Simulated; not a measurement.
## Al2O3 (R-3c): I_O, q = +1

How does the lattice of Al2O3 (R-3c) respond to I_O at charge +1, and which states lie at the filling edge? The model is a cell of 80 host atoms with 1 O taken out and 1 I put in.

Method: plane-wave PAW DFT, PBEsol; relaxation and single points of a defect supercell at fixed charge in a uniform background.

## (1) Starting point

The cell holds 80 atoms: 32 Al, 47 O and 1 I. Cell: a = 10.278 Å, b = 10.278 Å, c = 10.278 Å, α = 55.3°, β = 55.3°, γ = 55.3°. It derives from Al2O3 (space group R-3c). Nearest the centre at fractional (0.625, 0.278, 0.472): I49 at 0.00 Å, Al2 at 1.86 Å, Al41 at 1.86 Å, Al53 at 1.97 Å, Al54 at 1.97 Å, O16 at 2.53 Å, O80 at 2.53 Å, O58 at 2.62 Å. The cell carries charge +1.

Known beforehand: the electronic dielectric constant, (3.29, 3.29, 3.26), and the static one, (9.66, 9.66, 11.75), from a response run on this crystal (DFPT, PBEsol) at that run's own cell.

The cell's shortest repeat is 9.5 Å.

## (2) Geometry, PBEsol

Each atom starts 0.05 Å or so off its site in a random direction: a symmetric start keeps its symmetry, and would miss off-centre moves and Jahn–Teller distortions. Forces are taken at one point at (¼, ¼, ¼). The cell holds 1 electron fewer than the neutral one, with a uniform background that keeps it neutral on the whole.

File qp1.relax/input.yaml:

```yaml
crystal:
  lattice:
    - [4.77330533, 2.75586912, 8.67524507]
    - [-4.77330533, 2.75586912, 8.67524507]
    - [0.0, -5.51173823, 8.67524507]
  atoms:
    - { symbol: Al, position: [0.3239766, 0.3239766, 0.3239766] }
    - { symbol: Al, position: [0.4260234, 0.4260234, 0.4260234] }
    - { symbol: Al, position: [0.0739766, 0.0739766, 0.0739766] }
    - { symbol: Al, position: [0.1760234, 0.1760234, 0.1760234] }
    - { symbol: O, position: [0.22208415, 0.02791585, 0.375] }
    - { symbol: O, position: [0.47208415, 0.125, 0.27791585] }
    - { symbol: O, position: [0.02791585, 0.375, 0.22208415] }
    - { symbol: O, position: [0.375, 0.22208415, 0.02791585] }
    - { symbol: O, position: [0.125, 0.27791585, 0.47208415] }
    - { symbol: O, position: [0.27791585, 0.47208415, 0.125] }
    - { symbol: Al, position: [0.3239766, 0.3239766, 0.8239766] }
    - { symbol: Al, position: [0.4260234, 0.4260234, 0.9260234] }
    - { symbol: Al, position: [0.0739766, 0.0739766, 0.5739766] }
    - { symbol: Al, position: [0.1760234, 0.1760234, 0.6760234] }
    - { symbol: O, position: [0.22208415, 0.02791585, 0.875] }
    - { symbol: O, position: [0.47208415, 0.125, 0.77791585] }
    - { symbol: O, position: [0.02791585, 0.375, 0.72208415] }
    - { symbol: O, position: [0.375, 0.22208415, 0.52791585] }
    - { symbol: O, position: [0.125, 0.27791585, 0.97208415] }
    - { symbol: O, position: [0.27791585, 0.47208415, 0.625] }
    - { symbol: Al, position: [0.3239766, 0.8239766, 0.3239766] }
    - { symbol: Al, position: [0.4260234, 0.9260234, 0.4260234] }
    - { symbol: Al, position: [0.0739766, 0.5739766, 0.0739766] }
    - { symbol: Al, position: [0.1760234, 0.6760234, 0.1760234] }
    - { symbol: O, position: [0.22208415, 0.52791585, 0.375] }
    - { symbol: O, position: [0.47208415, 0.625, 0.27791585] }
    - { symbol: O, position: [0.02791585, 0.875, 0.22208415] }
    - { symbol: O, position: [0.375, 0.72208415, 0.02791585] }
    - { symbol: O, position: [0.125, 0.77791585, 0.47208415] }
    - { symbol: O, position: [0.27791585, 0.97208415, 0.125] }
    - { symbol: Al, position: [0.3239766, 0.8239766, 0.8239766] }
    - { symbol: Al, position: [0.4260234, 0.9260234, 0.9260234] }
    - { symbol: Al, position: [0.0739766, 0.5739766, 0.5739766] }
    - { symbol: Al, position: [0.1760234, 0.6760234, 0.6760234] }
    - { symbol: O, position: [0.22208415, 0.52791585, 0.875] }
    - { symbol: O, position: [0.47208415, 0.625, 0.77791585] }
    - { symbol: O, position: [0.02791585, 0.875, 0.72208415] }
    - { symbol: O, position: [0.375, 0.72208415, 0.52791585] }
    - { symbol: O, position: [0.125, 0.77791585, 0.97208415] }
    - { symbol: O, position: [0.27791585, 0.97208415, 0.625] }
    - { symbol: Al, position: [0.8239766, 0.3239766, 0.3239766] }
    - { symbol: Al, position: [0.9260234, 0.4260234, 0.4260234] }
    - { symbol: Al, position: [0.5739766, 0.0739766, 0.0739766] }
    - { symbol: Al, position: [0.6760234, 0.1760234, 0.1760234] }
    - { symbol: O, position: [0.72208415, 0.02791585, 0.375] }
    - { symbol: O, position: [0.97208415, 0.125, 0.27791585] }
    - { symbol: O, position: [0.52791585, 0.375, 0.22208415] }
    - { symbol: O, position: [0.875, 0.22208415, 0.02791585] }
    - { symbol: I, position: [0.625, 0.27791585, 0.47208415] }
    - { symbol: O, position: [0.77791585, 0.47208415, 0.125] }
    - { symbol: Al, position: [0.8239766, 0.3239766, 0.8239766] }
    - { symbol: Al, position: [0.9260234, 0.4260234, 0.9260234] }
    - { symbol: Al, position: [0.5739766, 0.0739766, 0.5739766] }
    - { symbol: Al, position: [0.6760234, 0.1760234, 0.6760234] }
    - { symbol: O, position: [0.72208415, 0.02791585, 0.875] }
    - { symbol: O, position: [0.97208415, 0.125, 0.77791585] }
    - { symbol: O, position: [0.52791585, 0.375, 0.72208415] }
    - { symbol: O, position: [0.875, 0.22208415, 0.52791585] }
    - { symbol: O, position: [0.625, 0.27791585, 0.97208415] }
    - { symbol: O, position: [0.77791585, 0.47208415, 0.625] }
    - { symbol: Al, position: [0.8239766, 0.8239766, 0.3239766] }
    - { symbol: Al, position: [0.9260234, 0.9260234, 0.4260234] }
    - { symbol: Al, position: [0.5739766, 0.5739766, 0.0739766] }
    - { symbol: Al, position: [0.6760234, 0.6760234, 0.1760234] }
    - { symbol: O, position: [0.72208415, 0.52791585, 0.375] }
    - { symbol: O, position: [0.97208415, 0.625, 0.27791585] }
    - { symbol: O, position: [0.52791585, 0.875, 0.22208415] }
    - { symbol: O, position: [0.875, 0.72208415, 0.02791585] }
    - { symbol: O, position: [0.625, 0.77791585, 0.47208415] }
    - { symbol: O, position: [0.77791585, 0.97208415, 0.125] }
    - { symbol: Al, position: [0.8239766, 0.8239766, 0.8239766] }
    - { symbol: Al, position: [0.9260234, 0.9260234, 0.9260234] }
    - { symbol: Al, position: [0.5739766, 0.5739766, 0.5739766] }
    - { symbol: Al, position: [0.6760234, 0.6760234, 0.6760234] }
    - { symbol: O, position: [0.72208415, 0.52791585, 0.875] }
    - { symbol: O, position: [0.97208415, 0.625, 0.77791585] }
    - { symbol: O, position: [0.52791585, 0.875, 0.72208415] }
    - { symbol: O, position: [0.875, 0.72208415, 0.52791585] }
    - { symbol: O, position: [0.625, 0.77791585, 0.97208415] }
    - { symbol: O, position: [0.77791585, 0.97208415, 0.625] }
  host:
    repeats: [2, 2, 2]
    atoms:
      - { symbol: Al, position: [0.6479532, 0.6479532, 0.6479532] }
      - { symbol: Al, position: [0.8520468, 0.8520468, 0.8520468] }
      # ... 8 more atoms of the perfect host
total_charge: 1
basis:
  ecutwfc: 420
  xc_grid: 2
hamiltonian:
  xc: pbesol
  pseudopotentials: { kind: paw, paw: { folder: soft_1 }, xc_functional: pbe }
kpoints:
  mp_grid: { grid: [1, 1, 1], shift: [0.25, 0.25, 0.25] }
scf:
  occupations: { method: fixed }
  max_iter: 100
output:
  forces: true
  charged_corrections:
    epsilon: [3.29, 3.29, 3.26]
    static_epsilon: [9.66, 9.66, 11.75]
    defect_position: [0.625, 0.277916, 0.472084]
relax:
  f_tol: 0.02
  max_steps: 80
  random_displacement: { amplitude: 0.05, seed: 7954 }
checkpoint:
  write: "../qp1.relax.run"
  compress: false
  write_wavefunctions: true
  write_every: 100000
```

Launch:

```
dft run input.yaml --threads 4 --pin off --max-ram 7536MiB --backend cpu --events-out ev --progress --plain --runs-dir out
```

Numbers of over 12 decimals in the logs are rounded to 6 here.

The program printed:

```text
[... repeated set-up lines and file paths are left out, and long positions are rounded to six places ...]
Engine: dft, aarch64-unknown-linux-gnu
Pseudopotentials: kind: paw
Pseudopotential: Al, paw, valence charge 3, recommended cutoff 420 eV (normal), soft_1/Al.paw
Pseudopotential: O, paw, valence charge 6, recommended cutoff 420 eV (normal), soft_1/O.paw
Pseudopotential: I, paw, valence charge 17, recommended cutoff 420 eV (normal), soft_1/I.paw
Functional definition: PBEsol
  exchange = pbesol_x
  correlation = pbesol_c
Crystal: 80 atoms, lattice volume = 684.717 Å³
Basis set: ecut = 420 eV, 13355 PW (Γ), exchange–correlation on 144×144×144 points (8 copies of the dense FFT grid, shifted against one another)
Bands: 277, of which v1, the nominal top of the filled ones, is band 197 counted from 1 (196 counted from 0)
Symmetry: 1 space group operations
k-points: 1
Non-local potential: Al, projectors of the file, l = 0: 2, l = 1: 2, l = 2: 1
Non-local potential: O, projectors of the file, l = 0: 2, l = 1: 2, l = 2: 1
Non-local potential: I, projectors of the file, l = 0: 2, l = 1: 2, l = 2: 2, l = 3: 1
PAW form: soft (Blöchl's): semilocal exchange-correlation on the pseudo side does not see the compensation charge
PAW frozen core: Al, regenerated for the run's functional, and the local potential with it (the file was generated under x = pbe(κ = 0.804, μ = 0.219515), c = pbe(β = 0.066725))
PAW frozen core: O, regenerated for the run's functional, and the local potential with it (the file was generated under x = pbe(κ = 0.804, μ = 0.219515), c = pbe(β = 0.066725))
PAW frozen core: I, regenerated for the run's functional, and the local potential with it (the file was generated under x = pbe(κ = 0.804, μ = 0.219515), c = pbe(β = 0.066725))
PAW one-centre angular grid: Al, 110 points (default); XC on 64 Gauss nodes
PAW one-centre angular grid: O, 110 points (default); XC on 64 Gauss nodes
PAW one-centre angular grid: I, 590 points (default); XC on 64 Gauss nodes
Initial density: superposition of atomic densities (chi_scale 0.1, normalization cell, long waves kept (reshape's long-wave potential 0.42 eV rms))
Initial wavefunctions: pseudopotential atomic-orbital guess
Functional: x = pbesol(κ = 0.804, μ = 0.123457), c = pbesol(β = 0.046)
SCF iter   1: F=—  HF=-50713.882213 eV  |F-HF|=—  |Δ(HF+E_count)|=         —  Δρ=1.20e-1  dr2=9.47e1  ethr=3.10e-3  ⟨swp⟩=7.0  Hψ=914  notcnv=0  defer=77
preconditioner: auto → Resta (q_TF=auto, 2.488 Å⁻¹)  ε∞=3.3  [insulator: Δε(μ)=6.617 eV  Ē_g=18.160 eV  n_scr=174 (ndim 8)  ℏωp=27.8 eV  f_vac=0.000  ε∞_Penn≈3.3]
SCF iter   2: F=—  HF=-50687.968079 eV  |F-HF|=—  |Δ(HF+E_count)|=    2.59e1  Δρ=4.26e-2  dr2=7.44e0  ethr=3.10e-3  ⟨swp⟩=4.0  Hψ=492  notcnv=0  defer=76
SCF iter   3: F=—  HF=-50686.128253 eV  |F-HF|=—  |Δ(HF+E_count)|=    1.84e0  Δρ=2.05e-2  dr2=1.90e0  ethr=1.89e-3  ⟨swp⟩=4.0  Hψ=217  notcnv=0  defer=78
SCF iter   4: F=—  HF=-50685.742317 eV  |F-HF|=—  |Δ(HF+E_count)|=   3.86e-1  Δρ=2.33e-3  dr2=2.32e-2  ethr=4.82e-4  ⟨swp⟩=4.0  Hψ=358  notcnv=0  defer=78
SCF iter   5: F=—  HF=-50685.746719 eV  |F-HF|=—  |Δ(HF+E_count)|=   4.40e-3  Δρ=1.20e-3  dr2=7.14e-3  ethr=5.88e-6  ⟨swp⟩=3.0  Hψ=486  notcnv=0  defer=78
SCF iter   6: F=—  HF=-50685.746965 eV  |F-HF|=—  |Δ(HF+E_count)|=   2.46e-4  Δρ=3.45e-4  dr2=6.59e-4  ethr=1.81e-6  ⟨swp⟩=3.0  Hψ=402  notcnv=0  defer=78
SCF iter   7: F=—  HF=-50685.747018 eV  |F-HF|=—  |Δ(HF+E_count)|=   5.26e-5  Δρ=8.19e-5  dr2=5.38e-5  ethr=1.67e-7  ⟨swp⟩=2.0  Hψ=391  notcnv=0  defer=78
SCF iter   8: F=—  HF=-50685.747052 eV  |F-HF|=—  |Δ(HF+E_count)|=   3.42e-5  Δρ=5.73e-5  dr2=1.69e-5  ethr=2.54e-9  ⟨swp⟩=4.0  Hψ=867  notcnv=0
SCF iter   9: F=-50685.747050 eV  HF=-50685.747050 eV  |F-HF|=3.00e-7  |Δ(HF+E_count)|=   1.66e-6  Δρ=1.21e-5  dr2=8.05e-7  ethr=2.54e-9  ⟨swp⟩=4.0  Hψ=771  notcnv=0
SCF 1 converged in 9 iterations: F = -50685.747050 eV  dr2 = 8.05e-7
  greatest PAW one-centre occupation: 1.000 electrons in one spin orbital (limit 2), on the I atom at site 48 (counted from 0), in its partial waves of l = 2
relax step   1: F+E_penalty+E_count = -50685.74705011 eV  Δ(F+E_penalty+E_count) = +0.000e0 eV  max|allowed force component| = 2.425e1 eV/Å  Δτ_max = 0.0000 Å  (9 SCF iters, dr2 threshold 1.00e-5 eV, accepted)
[... the SCF cycles and remarks between the steps are left out from here to the last step ...]
relax step   2: F+E_penalty+E_count = -50696.78843148 eV  Δ(F+E_penalty+E_count) = -1.104e1 eV  max|allowed force component| = 1.047e1 eV/Å  Δτ_max = 0.1949 Å  (6 SCF iters, dr2 threshold 1.00e-4 eV, accepted)
relax step   3: F+E_penalty+E_count = -50701.81288618 eV  Δ(F+E_penalty+E_count) = -5.024e0 eV  max|allowed force component| = 4.389e0 eV/Å  Δτ_max = 0.2000 Å  (6 SCF iters, dr2 threshold 1.00e-4 eV, accepted)
relax step   4: F+E_penalty+E_count = -50702.88136446 eV  Δ(F+E_penalty+E_count) = -1.068e0 eV  max|allowed force component| = 3.165e-1 eV/Å  Δτ_max = 0.1733 Å  (6 SCF iters, dr2 threshold 1.00e-4 eV, accepted)
relax step   5: F+E_penalty+E_count = -50702.89751649 eV  Δ(F+E_penalty+E_count) = -1.615e-2 eV  max|allowed force component| = 5.601e-2 eV/Å  Δτ_max = 0.0311 Å  (5 SCF iters, dr2 threshold 6.26e-6 eV, accepted)
SCF iter   1: F=—  HF=-50702.897818 eV  |F-HF|=—  |Δ(HF+E_count)|=         —  Δρ=3.24e-4  dr2=5.45e-4  ethr=1.78e-6  ⟨swp⟩=6.0  Hψ=542  notcnv=0  defer=78
SCF iter   2: F=—  HF=-50702.897687 eV  |F-HF|=—  |Δ(HF+E_count)|=   1.31e-4  Δρ=1.57e-4  dr2=1.25e-4  ethr=1.38e-7  ⟨swp⟩=2.0  Hψ=482  notcnv=0  defer=78
SCF iter   3: F=—  HF=-50702.897660 eV  |F-HF|=—  |Δ(HF+E_count)|=   2.74e-5  Δρ=5.80e-5  dr2=1.71e-5  ethr=3.17e-8  ⟨swp⟩=2.0  Hψ=398  notcnv=0  defer=77
SCF iter   4: F=—  HF=-50702.898118 eV  |F-HF|=—  |Δ(HF+E_count)|=   4.58e-4  Δρ=1.80e-5  dr2=1.47e-6  ethr=4.35e-9  ⟨swp⟩=3.0  Hψ=372  notcnv=0  defer=77
SCF iter   5: F=-50702.898118 eV  HF=-50702.898118 eV  |F-HF|=1.77e-8  |Δ(HF+E_count)|=   2.35e-7  Δρ=3.52e-6  dr2=7.35e-8  ethr=2.54e-11  ⟨swp⟩=3.0  Hψ=905  notcnv=0
SCF 6 converged in 5 iterations: F = -50702.898118 eV  dr2 = 7.35e-8
relax step   6: F+E_penalty+E_count = -50702.89811779 eV  Δ(F+E_penalty+E_count) = -6.013e-4 eV  max|allowed force component| = 3.918e-3 eV/Å  Δτ_max = 0.0064 Å  (5 SCF iters, accepted)
NSCF: frozen V_eff on 1 k-points
the band table was solved once a step of the walk had ended and its energy, with any forces and stress, was formed, with the checks that follow a solve (1429 applications of the Hamiltonian). They found nothing against the state; [...]
SCF converged after 5 iterations
Free energy (F): -50702.898118 eV
Harris-Foulkes:  -50702.898118 eV  (|F-HF|=1.77e-8)
Internal energy: -50702.898118 eV  (E = F + TS)
E sigma→0 (E₀):  -50702.898118 eV
Fermi energy:    9.139112 eV
--- Per-component energies (eV) ---
  E_band       = 297.991986
  E_kinetic    = 9107.791491
  E_local      = -17024.778205  (includes V_loc(G=0)·N_el)
  E_nonlocal   = 2904.882023
  E_hartree    = 6635.549525
  E_xc         = -4719.503390
  E_vxc        = -5438.248234  (∫ρ·V_xc dr)
  E_paw        = -26733.704563  (= ΣΔE_a)
  E_vpaw       = -2522.792656  (= ΣTr[D̂ρ^β])
  E_aug_tail   = 0.034799  (compensation charges beyond the density's cutoff)
  E_ewald      = -20875.852916
  E_core_change = 2.683118  (= ΣΔE_core)
  E_smearing   = -0.000000  (= −TS)
  E_closure    = -0.000000  (closes the sum)
  E_deformation_potential = 19.086732  (in the stress; not in F)
  Σ components = -50702.898118   (vs F -50702.898118, Δ=0.00e0)
--- Forces (eV/Å), atoms counted from 1 ---
  atom   1  Al    -0.00000940    -0.00018385     0.00067666
  atom   2  Al    -0.00017875    -0.00098025     0.00293712
  [... 13 atoms left out ...]
  atom  16  O      0.00206480    -0.00023578     0.00010633
  [... 1 atom left out ...]
  atom  18  O      0.00190973    -0.00391899     0.00031267
  [... 22 atoms left out ...]
  atom  41  Al     0.00064612    -0.00056607    -0.00230094
  [... 3 atoms left out ...]
  atom  45  O      0.00127622    -0.00142554    -0.00023873
  [... 3 atoms left out ...]
  atom  49  I      0.00079545    -0.00102331    -0.00033772
  [... 3 atoms left out ...]
  atom  53  Al    -0.00110720    -0.00112923     0.00140480
  atom  54  Al     0.00136135    -0.00032066    -0.00106006
  [... 3 atoms left out ...]
  atom  58  O      0.00149945    -0.00262888    -0.00077416
  [... 21 atoms left out ...]
  atom  80  O     -0.00077046    -0.00131808    -0.00085286
  max |Σ_I F_I| component: 5.49e-5 eV/Å
--- Charged-cell corrections in eV (Makov–Payne, q = +1.000 e, ε = [9.660, 9.660, 11.750]) ---
  F (periodic)     = -50702.898118  (uncorrected; the corrections below are reported, never added to it)
  E_corr1          = +0.228800  (monopole, q²α_M/2ε̄L, of the cell on which ε is isotropic)
  F Makov-Payne    = -50702.669318  (F + E_corr1; no measured alignment; for a localised charge, not one spread in a band: unchecked)
  no potential alignment in this run, which stands beside a crystal: run the host's input off dft write-host-input, and read the two finished runs by dft place-levels (neither reads a slab, a wire or a sheet, whose cell leaves a vacuum)
--- Band table (eV) ---
  k-point 0: bands = ["-34.9534", "-34.9450", "-34.8688", "-34.8465", [... 269 left out ...] "20.9253", "20.9566", "21.0113", "21.0773"]
--- Relaxed structure (6 steps of the walk, 6 accepted, 0 SCFs on fresh bases) ---
  F+E_penalty+E_count = -50702.89811779 eV   max|allowed force component| = 3.918e-3 eV/Å
  atoms:
    - { symbol: Al, position: [0.321530, 0.318486, 0.323101] }
    - { symbol: Al, position: [0.371602, 0.474055, 0.412118] }
    [... 13 atoms left out ...]
    - { symbol: O, position: [0.469715, 0.118618, 0.783373] }
    [... 1 atom left out ...]
    - { symbol: O, position: [0.365173, 0.220677, 0.528716] }
    [... 22 atoms left out ...]
    - { symbol: Al, position: [0.879367, 0.337787, 0.275798] }
    [... 3 atoms left out ...]
    - { symbol: O, position: [0.717896, 0.022059, 0.379839] }
    [... 3 atoms left out ...]
    - { symbol: I, position: [0.625484, 0.299252, 0.450658] }
    [... 3 atoms left out ...]
    - { symbol: Al, position: [0.557441, 0.053076, 0.587305] }
    - { symbol: Al, position: [0.693535, 0.162592, 0.696826] }
    [... 3 atoms left out ...]
    - { symbol: O, position: [0.885791, 0.221168, 0.529245] }
    [... 21 atoms left out ...]
    - { symbol: O, position: [0.781238, 0.966523, 0.631289] }
```

Run time: 58 s. Hardware: 4 threads of Arm Neoverse V1, shared host; peak memory 1.4 GiB.

Relaxation path:

| step | energy less that of the first step (eV) | largest force component (eV/Å) |
| --- | --- | --- |
| 1 | 0.0000 | 24.2495 |
| 2 | -11.0414 | 10.4709 |
| 3 | -16.0658 | 4.3894 |
| 4 | -17.1343 | 0.3165 |
| 5 | -17.1505 | 0.0560 |
| 6 | -17.1511 | 0.0039 |

The atoms that moved most (Å, from the sites as typed, ahead of the random displacement, the mean shift of all atoms taken out):

| atom | dx | dy | dz | length |
| --- | --- | --- | --- | --- |
| Al41 | 0.193 | 0.459 | 0.179 | 0.530 |
| Al2 | -0.494 | 0.062 | -0.179 | 0.529 |
| Al54 | 0.143 | -0.100 | 0.213 | 0.275 |
| Al53 | 0.016 | -0.174 | -0.212 | 0.275 |
| O25 | -0.184 | -0.081 | -0.123 | 0.236 |
| O7 | 0.162 | 0.119 | 0.123 | 0.236 |
| I49 | -0.105 | 0.181 | 0.000 | 0.209 |
| Al4 | 0.143 | 0.059 | 0.023 | 0.156 |

The largest force component ends at 0.0039 eV/Å, within the tolerance of 0.02 eV/Å. The energy fell by 17.15 eV, counted from the randomly displaced start.

Neighbours of I49 at the end:

| atom | distance (Å) |
| --- | --- |
| Al2 | 2.287 |
| Al41 | 2.287 |
| Al54 | 2.391 |
| Al53 | 2.391 |
| O65 | 2.728 |
| O47 | 2.728 |
| O16 | 2.764 |
| O80 | 2.764 |
| O58 | 2.781 |
| O18 | 2.781 |
| O26 | 2.821 |
| O50 | 2.821 |

(Continued in part 2 of 2.)

[Logs are printed without paths, hosts, clocks, repeated set-up lines and the standing remarks that a program may print on its own settings, such as how far it seeks lower states.]

[Hosts, paths, dates, database ids (printed as entryN), source tags and the programs' standing remarks are cut or masked in the printed files.]

[A defect's name tells the site on which it was built; relaxed atoms can leave that site.]

[For some hosts the program warned that the k-mesh of the response run may be too coarse for force constants and the static dielectric constant; such warnings are not shown here.]
